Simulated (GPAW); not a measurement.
# KCl (Sylvite): G0W0 on several meshes in GPAW

Wanted: mesh dependence and cost of G0W0 for KCl (Sylvite).

Main program and level: GPAW 26.7.0; PBE and many-body steps on it, plane waves.

## Step 1: The structure

Symmetry: Fm-3m, No. 225, cubic system. The conventional cell has a = 6.293 Å, b = 6.293 Å, c = 6.293 Å, α = 90.00°, β = 90.00°, γ = 90.00°. K has 6 Cl at 3.15 Å nearest. Nearest to Cl lie 6 K at 3.15 Å. Farther neighbours and most contacts between anions are not listed.

Structure file:

```xyz
2
Lattice="0.0000 3.1465 3.1465 3.1465 0.0000 3.1465 3.1465 3.1465 0.0000" Properties=species:S:1:pos:R:3 pbc="T T T"
K     0.0000    0.0000    0.0000
Cl    3.1465    3.1465    3.1465
```

The cell and positions come from the Crystallography Open Database and are kept as given unless a step says otherwise.

## Step 2: Empty states on the mesh, 4×4×4 mesh, 410 bands

This step: GPAW 26.7.0; DFT, PBE, plane waves, PAW.

The sums over transitions need many empty states on a uniform mesh; this step solves for them.

run.py

```python
import json
import numpy as np
from gpaw.mpi import world
from gpaw import GPAW

calc = GPAW('gs.gpw').fixed_density(kpts={'size': (4, 4, 4), 'gamma': True},
    parallel={'domain': 1, 'band': 1},
    txt='nscf.txt')
calc.diagonalize_full_hamiltonian(nbands=410)
calc.write('full.gpw', mode='all')
res = {}
kpts = calc.get_ibz_k_points()
res['kpts'] = kpts
res['eigenvalues'] = [calc.get_eigenvalues(kpt=k) for k in range(len(kpts))]
res['n_electrons'] = calc.get_number_of_electrons()

if world.rank == 0:
    with open('result.json', 'w') as f:
        json.dump(res, f, default=lambda x: x.tolist())
```

Started as:

```sh
mpirun -n 4 gpaw python run.py
```

Numbers of over 12 decimals in the logs are rounded to 6 here.

Output:

```text
Diagonalizing LCAO Hamiltonian
Converting LCAO to pw mode
convergence criteria:
- Maximum integral of absolute [eigenst]ate change: 4e-08 eV^2 / valence electron
maximum number of iterations: 100

SCF iterations
|iter     |     time |      energy | eigst |  dens |
|iter:   1|  |             | +1.70 |       |
|iter:   2|  |             | +0.77 |       |
|iter:   3|  |             | -0.09 |       |
[...]
|iter:  28|  |             | -7.15 |       |
|iter:  29|  |             | -7.31 |       |
|iter:  30|  |             | -7.48c|       |
SCF steps: 30
  __  _  _
 | _ |_)|_||  |
 |__||  | ||/\| - 26.7.0

Input parameters:
  mode=PW(ecut=450.000000),
  convergence={'density': 1e-06, 'bands': -3},
  gpts=array([24, 24, 24]),
  kpts=MonkhorstPack(size=(4, 4, 4), gamma=True),
  maxiter=100,
  nbands=15,
  occupations=Occupations(name='fermi-dirac', width=0.001, fixmagmom=False),
  parallel={'domain': 1, 'band': 1},
  xc=XC(name='PBE')
Matrix size: 1363x1363
# Writing to full.gpw (mode='all')
  [... matrices ...]

timing:  # [seconds]
  Total: 6.385  # ━━━━━━━━━━━━━━━━━━━━━━━━━━━━━━━━━━━━━━━━━━━━━━━━━━━━━━━━━━━
```

Elapsed: 11 s, on 4 MPI ranks of Arm Neoverse V1, shared host; peak memory 1.2 GiB; 45 s of CPU time.

Numbers from this step:

* gap: 5.194 eV
* k of the valence top: 0, 0, 0
* k of the conduction bottom: 0, 0, 0
* least direct gap: 5.194 eV
* k points computed: 8
* lowest point of the top converged band, above the valence top: 194.0742 eV

On this mesh the gap is 5.194 eV.

## Step 3: 4×4×4

Now the one-shot GW correction: screening in the RPA, then the self-energy of the levels asked for.

This step: G0W0 on PBE, plane waves, PAW.

run.py

```python
import json
import numpy as np
from gpaw.mpi import world
from gpaw.response.g0w0 import G0W0

gw = G0W0('full.gpw',
    filename='gw',
    kpts=[0],
    bands=(6, 10),
    ecut=60,
    nbands=65,
    integrate_gamma='WS',
    ppa=True)
gw.calculate()
res = {mode: {k: v for k, v in r.items() if k != 'sigma_eskwn'}
       for mode, r in gw.all_results.items()}

if world.rank == 0:
    with open('result.json', 'w') as f:
        json.dump(res, f, default=lambda x: x.tolist())
```

Started as:

```sh
mpirun -n 4 gpaw python run.py
```

Output:

```text
Using integrator: PointIntegrator
FrequencyGridDescriptor(from 0.000+0.000j to 0.000+27.211j eV, 2 points)
Nonperiodic BCs:  [False False False]
Using integrator: PointIntegrator
FrequencyGridDescriptor(from 0.000+0.000j to 0.000+27.211j eV, 2 points)
Nonperiodic BCs:  [False False False]
  ___  _ _ _
 |   || | | |
 | | || | | |
 |__ ||_____|
 |___|

BZ k-points: Symmetries present (total): 48

  [... matrices ...]
64 k-points: 4 x 4 x 4 Monkhorst-Pack grid + [1/8,1/8,1/8]
8 k-points in the irreducible part of the Brillouin zone
       k-points in crystal coordinates                weights
   0:     0.00000000    0.00000000    0.00000000          1/64
   1:     0.25000000    0.25000000    0.00000000          6/64
   2:     0.25000000    0.25000000    0.25000000          8/64
   3:     0.50000000    0.25000000   -0.25000000          6/64
   4:     0.50000000    0.25000000    0.25000000         12/64
   5:     0.50000000    0.50000000    0.00000000          3/64
   6:     0.50000000    0.50000000    0.25000000         24/64
   7:     0.50000000    0.50000000    0.50000000          4/64

Distributing spins, k-points and bands (1 x 1 x 4) over 4 processes
Number of blocks: 1

Quasi particle states:
k-points (IBZ indices): [0]
Band range: (6, 10)
  [... matrices ...]
Computational parameters:
Plane wave cut-off: 60 eV
Number of bands: 65
Coulomb cutoff: None
Broadening: 0.1 eV

fxc modes: GW
Kernel: RPA
Using Godby-Needs plasmon-pole approximation:
  Fitting energy: i*E0, E0 = 1.000 Hartree
Summing all q:

Calculating screened Coulomb potential
No Coulomb truncation
FrequencyGridDescriptor(from 0.000+0.000j to 0.000+27.211j eV, 2 points)
Removing empty qpoint cache files...

Calculating chi0 body with:
    Ground state adapter containing:
    Number of spins: 1
    Number of kpoints: 64
    Number of irreducible kpoints: 8
    Number of completely occupied states: 8
    Number of partially occupied states: 8
    Occupied states memory: 1.6875 M / cpu

    Linear response parametrization:
    q_c: [0.0, 0.0, 0.0]
    Number of frequency points: 2
    Planewave cutoff: 60.0
    Number of bands: 65
    Number of planewaves: 59
    Broadening (eta): 1e-06
    comm.size: 4
    kncomm.size: 4
    blockcomm.size: 1

    Memory estimate of potentially large arrays:
        chi0_wGG: 0.106232 M / cpu
Integrating chi0 body.

Symmetries of q_c:
    Direct symmetries (Uq -> q): 48
    Indirect symmetries (TUq -> q): 0
In total 48 allowed symmetries.

  [... matrices ...]
8 groups of equivalent kpoints. 87.5% reduction.

Integral kind: response function
Integrating chi0 head and wings.

Symmetries of q_c:
    Direct symmetries (Uq -> q): 48
    Indirect symmetries (TUq -> q): 0
In total 48 allowed symmetries.

  [... matrices ...]
8 groups of equivalent kpoints. 87.5% reduction.

Integral kind: response function wings

Calculating chi0 body with:
    Ground state adapter containing:
    Number of spins: 1
    Number of kpoints: 64
    Number of irreducible kpoints: 8
    Number of completely occupied states: 8
    Number of partially occupied states: 8
    Occupied states memory: 1.6875 M / cpu

    Linear response parametrization:
[... the further q-points ...]

Results:
f:      Occupation numbers
eps:     KS-eigenvalues [eV]
vxc:     KS vxc [eV]
exx:     Exact exchange [eV]
sigma:   Self-energies [eV]
dsigma:  Self-energy derivatives
Z:       Renormalization factors
qp:      QP-energies [eV]

k-point 0 (0): (0.000, 0.000, 0.000)                GW
band       f     eps     vxc     exx   sigma  dsigma       Z      qp
                                                                   GW
   6   1.000  -0.329 -16.355 -20.768   2.308  -0.215   0.823  -2.061
   7   1.000  -0.329 -16.355 -20.768   2.308  -0.215   0.823  -2.061
   8   0.000   4.865  -7.907  -4.229  -2.797  -0.134   0.882   5.642
   9   0.000   8.030  -9.268  -4.312  -2.828  -0.138   0.879   9.901
```

Run time: 14 s. Hardware: 4 MPI ranks; peak memory 1.1 GiB; 57 s of CPU time.

Numbers from this step:

```yaml
g0w0_gap_on_the_points_computed: 7.702 eV
least_direct_g0w0_gap_on_the_computed_points: 7.702 eV
z_at_the_valence_top: 0.8232
z_at_the_conduction_bottom: 0.8816
starting_gap_on_the_mesh: 5.194 eV
k_of_the_valence_top: 0, 0, 0
k_of_the_conduction_bottom: 0, 0, 0
```

The gap on the mesh goes from 5.19 eV to 7.70 eV, a correction of +2.51 eV.

## Step 4: Empty states on the mesh, 6×6×6 mesh, 75 bands

This step: DFT, PBE, plane waves, PAW.

run.py

```python
import json
import numpy as np
from gpaw.mpi import world
from gpaw import GPAW

calc = GPAW('gs.gpw').fixed_density(kpts={'size': (6, 6, 6), 'gamma': True},
    nbands=87,
    convergence={'bands': 75},
    txt='nscf.txt')
calc.write('full.gpw', mode='all')
res = {}
kpts = calc.get_ibz_k_points()
res['kpts'] = kpts
res['eigenvalues'] = [calc.get_eigenvalues(kpt=k) for k in range(len(kpts))]
res['n_electrons'] = calc.get_number_of_electrons()

if world.rank == 0:
    with open('result.json', 'w') as f:
        json.dump(res, f, default=lambda x: x.tolist())
```

Started as:

```sh
mpirun -n 4 gpaw python run.py
```

Output:

```text
Diagonalizing LCAO Hamiltonian
Converting LCAO to pw mode
convergence criteria:
- Maximum integral of absolute [eigenst]ate change: 4e-08 eV^2 / valence electron
maximum number of iterations: 100

SCF iterations
|iter     |     time |      energy | eigst |  dens |
|iter:   1|  |             | +4.11 |       |
|iter:   2|  |             | +2.89 |       |
|iter:   3|  |             | +1.74 |       |
[...]
|iter:  11|  |             | -6.35 |       |
|iter:  12|  |             | -7.11 |       |
|iter:  13|  |             | -7.56c|       |
SCF steps: 13
  __  _  _
 | _ |_)|_||  |
 |__||  | ||/\| - 26.7.0

Input parameters:
  mode=PW(ecut=450.000000),
  convergence={'bands': 75},
  gpts=array([24, 24, 24]),
  kpts=MonkhorstPack(size=(6, 6, 6), gamma=True),
  maxiter=100,
  nbands=87,
  occupations=Occupations(name='fermi-dirac', width=0.001, fixmagmom=False),
  parallel={},
  xc=XC(name='PBE')
# Writing to full.gpw (mode='all')
  [... matrices ...]

timing:  # [seconds]
  Total: 0.033  # ━━━━━━━━━━━━━━━━━━━━━━━━━━━━━━━━━━━━━━━━━━━━━━━━━━━━━━━━━━━
```

Elapsed: 16 s, on 4 MPI ranks; peak memory 0.69 GiB.

Numbers from this step:

| Property | Result |
| --- | --- |
| gap | 5.194 eV |
| k of the valence top | 0, 0, 0 |
| k of the conduction bottom | 0, 0, 0 |
| least direct gap | 5.194 eV |
| k points computed | 16 |
| lowest point of the top converged band, above the valence top | 56.3138 eV |

On this mesh the gap is 5.194 eV.

## Step 5: 6×6×6

This step: G0W0 on PBE, plane waves, PAW.

run.py

```python
import json
import numpy as np
from gpaw.mpi import world
from gpaw.response.g0w0 import G0W0

gw = G0W0('full.gpw',
    filename='gw',
    kpts=[0],
    bands=(6, 10),
    ecut=60,
    nbands=65,
    integrate_gamma='WS',
    ppa=True)
gw.calculate()
res = {mode: {k: v for k, v in r.items() if k != 'sigma_eskwn'}
       for mode, r in gw.all_results.items()}

if world.rank == 0:
    with open('result.json', 'w') as f:
        json.dump(res, f, default=lambda x: x.tolist())
```

Started as:

```sh
mpirun -n 4 gpaw python run.py
```

Output:

```text
Using integrator: PointIntegrator
FrequencyGridDescriptor(from 0.000+0.000j to 0.000+27.211j eV, 2 points)
Nonperiodic BCs:  [False False False]
Using integrator: PointIntegrator
FrequencyGridDescriptor(from 0.000+0.000j to 0.000+27.211j eV, 2 points)
Nonperiodic BCs:  [False False False]
  ___  _ _ _
 |   || | | |
 | | || | | |
 |__ ||_____|
 |___|

BZ k-points: Symmetries present (total): 48

  [... matrices ...]
216 k-points: 6 x 6 x 6 Monkhorst-Pack grid + [1/12,1/12,1/12]
16 k-points in the irreducible part of the Brillouin zone
       k-points in crystal coordinates                weights
   0:     0.00000000    0.00000000    0.00000000          1/216
   1:     0.16666667    0.16666667    0.00000000          6/216
   2:     0.16666667    0.16666667    0.16666667          8/216
[...]
9:     0.50000000    0.33333333   -0.16666667         12/216
          ...
  15:     0.50000000    0.50000000    0.50000000          4/216

Distributing spins, k-points and bands (1 x 1 x 4) over 4 processes
Number of blocks: 1

Quasi particle states:
k-points (IBZ indices): [0]
Band range: (6, 10)
  [... matrices ...]
Computational parameters:
Plane wave cut-off: 60 eV
Number of bands: 65
Coulomb cutoff: None
Broadening: 0.1 eV

fxc modes: GW
Kernel: RPA
Using Godby-Needs plasmon-pole approximation:
  Fitting energy: i*E0, E0 = 1.000 Hartree
Summing all q:

Calculating screened Coulomb potential
No Coulomb truncation
FrequencyGridDescriptor(from 0.000+0.000j to 0.000+27.211j eV, 2 points)
Removing empty qpoint cache files...

Calculating chi0 body with:
    Ground state adapter containing:
    Number of spins: 1
    Number of kpoints: 216
    Number of irreducible kpoints: 16
    Number of completely occupied states: 8
    Number of partially occupied states: 8
    Occupied states memory: 1.6875 M / cpu

    Linear response parametrization:
    q_c: [1.3877787807814457e-17, 1.3877787807814457e-17, 1.3877787807814457e-17]
    Number of frequency points: 2
    Planewave cutoff: 60.0
    Number of bands: 65
    Number of planewaves: 59
    Broadening (eta): 1e-06
    comm.size: 4
    kncomm.size: 4
    blockcomm.size: 1

    Memory estimate of potentially large arrays:
        chi0_wGG: 0.106232 M / cpu
Integrating chi0 body.

Symmetries of q_c:
    Direct symmetries (Uq -> q): 48
    Indirect symmetries (TUq -> q): 0
In total 48 allowed symmetries.

  [... matrices ...]
16 groups of equivalent kpoints. 92.592593% reduction.

Integral kind: response function
Integrating chi0 head and wings.

Symmetries of q_c:
    Direct symmetries (Uq -> q): 48
    Indirect symmetries (TUq -> q): 0
In total 48 allowed symmetries.

  [... matrices ...]
16 groups of equivalent kpoints. 92.592593% reduction.

Integral kind: response function wings

Calculating chi0 body with:
    Ground state adapter containing:
    Number of spins: 1
    Number of kpoints: 216
    Number of irreducible kpoints: 16
    Number of completely occupied states: 8
    Number of partially occupied states: 8
[... the further q-points ...]

Results:
f:      Occupation numbers
eps:     KS-eigenvalues [eV]
vxc:     KS vxc [eV]
exx:     Exact exchange [eV]
sigma:   Self-energies [eV]
dsigma:  Self-energy derivatives
Z:       Renormalization factors
qp:      QP-energies [eV]

k-point 0 (0): (0.000, 0.000, 0.000)                GW
band       f     eps     vxc     exx   sigma  dsigma       Z      qp
                                                                   GW
   6   1.000  -0.329 -16.355 -20.764   2.310  -0.216   0.823  -2.056
   7   1.000  -0.329 -16.355 -20.764   2.310  -0.216   0.823  -2.056
   8   0.000   4.865  -7.907  -4.236  -2.793  -0.134   0.882   5.638
   9   0.000   8.030  -9.268  -4.313  -2.828  -0.138   0.878   9.899
```

It took 57 s on 4 MPI ranks; peak memory 1.4 GiB.

Numbers from this step:

```yaml
g0w0_gap_on_the_points_computed: 7.694 eV
least_direct_g0w0_gap_on_the_computed_points: 7.694 eV
z_at_the_valence_top: 0.8227
z_at_the_conduction_bottom: 0.8818
starting_gap_on_the_mesh: 5.194 eV
k_of_the_valence_top: 0, 0, 0
k_of_the_conduction_bottom: 0, 0, 0
```

Against G0W0 in GPAW (4×4×4 mesh, 65 bands, screening to 60 eV, Godby-Needs plasmon pole), the gap moves by −0.008 eV.

## Step 6: Side by side

Times are wall times on 4 MPI ranks of Arm Neoverse V1, shared host, good to a factor of about two.

```tsv
run	mesh	bands	screening cutoff (eV)	DFT gap (eV)	gap on the mesh (eV)	direct (eV)	time
4×4×4	4×4×4	65	60	5.194	7.702	7.702	14 s
6×6×6	6×6×6	65	60	5.194	7.694	7.694	57 s
```

## Step 7: Results

- 4×4×4: 7.702 eV
- 6×6×6: 7.694 eV
- known limits: not at the basis limit

**Reading.** 6×6×6: −0.008 eV against 4×4×4. Bands and cutoff are finite, so the gap is not at the basis limit. The miss can reach some tenths of an eV and take either sign; the mesh is an error of its own. These stock PAW sets were not made for GW. In the G0W0 runs levels were corrected at 1 k point alone, so a gap called «on the mesh» is the least over those, and an edge elsewhere would be missed.

[Paths, hosts, dates, memory and timing lines, banners, echoed tables and standing remarks are left out of the program output.]

[Logs are printed without paths, hosts, clocks, repeated set-up lines and the standing remarks that a program may print on its own settings, such as how far it seeks lower states.]

[Runs of the session that timed out or met a known fault of the program may be left out.]

[Hosts, paths, dates, database ids (printed as entryN), source tags and the programs' standing remarks are cut or masked in the printed files.]
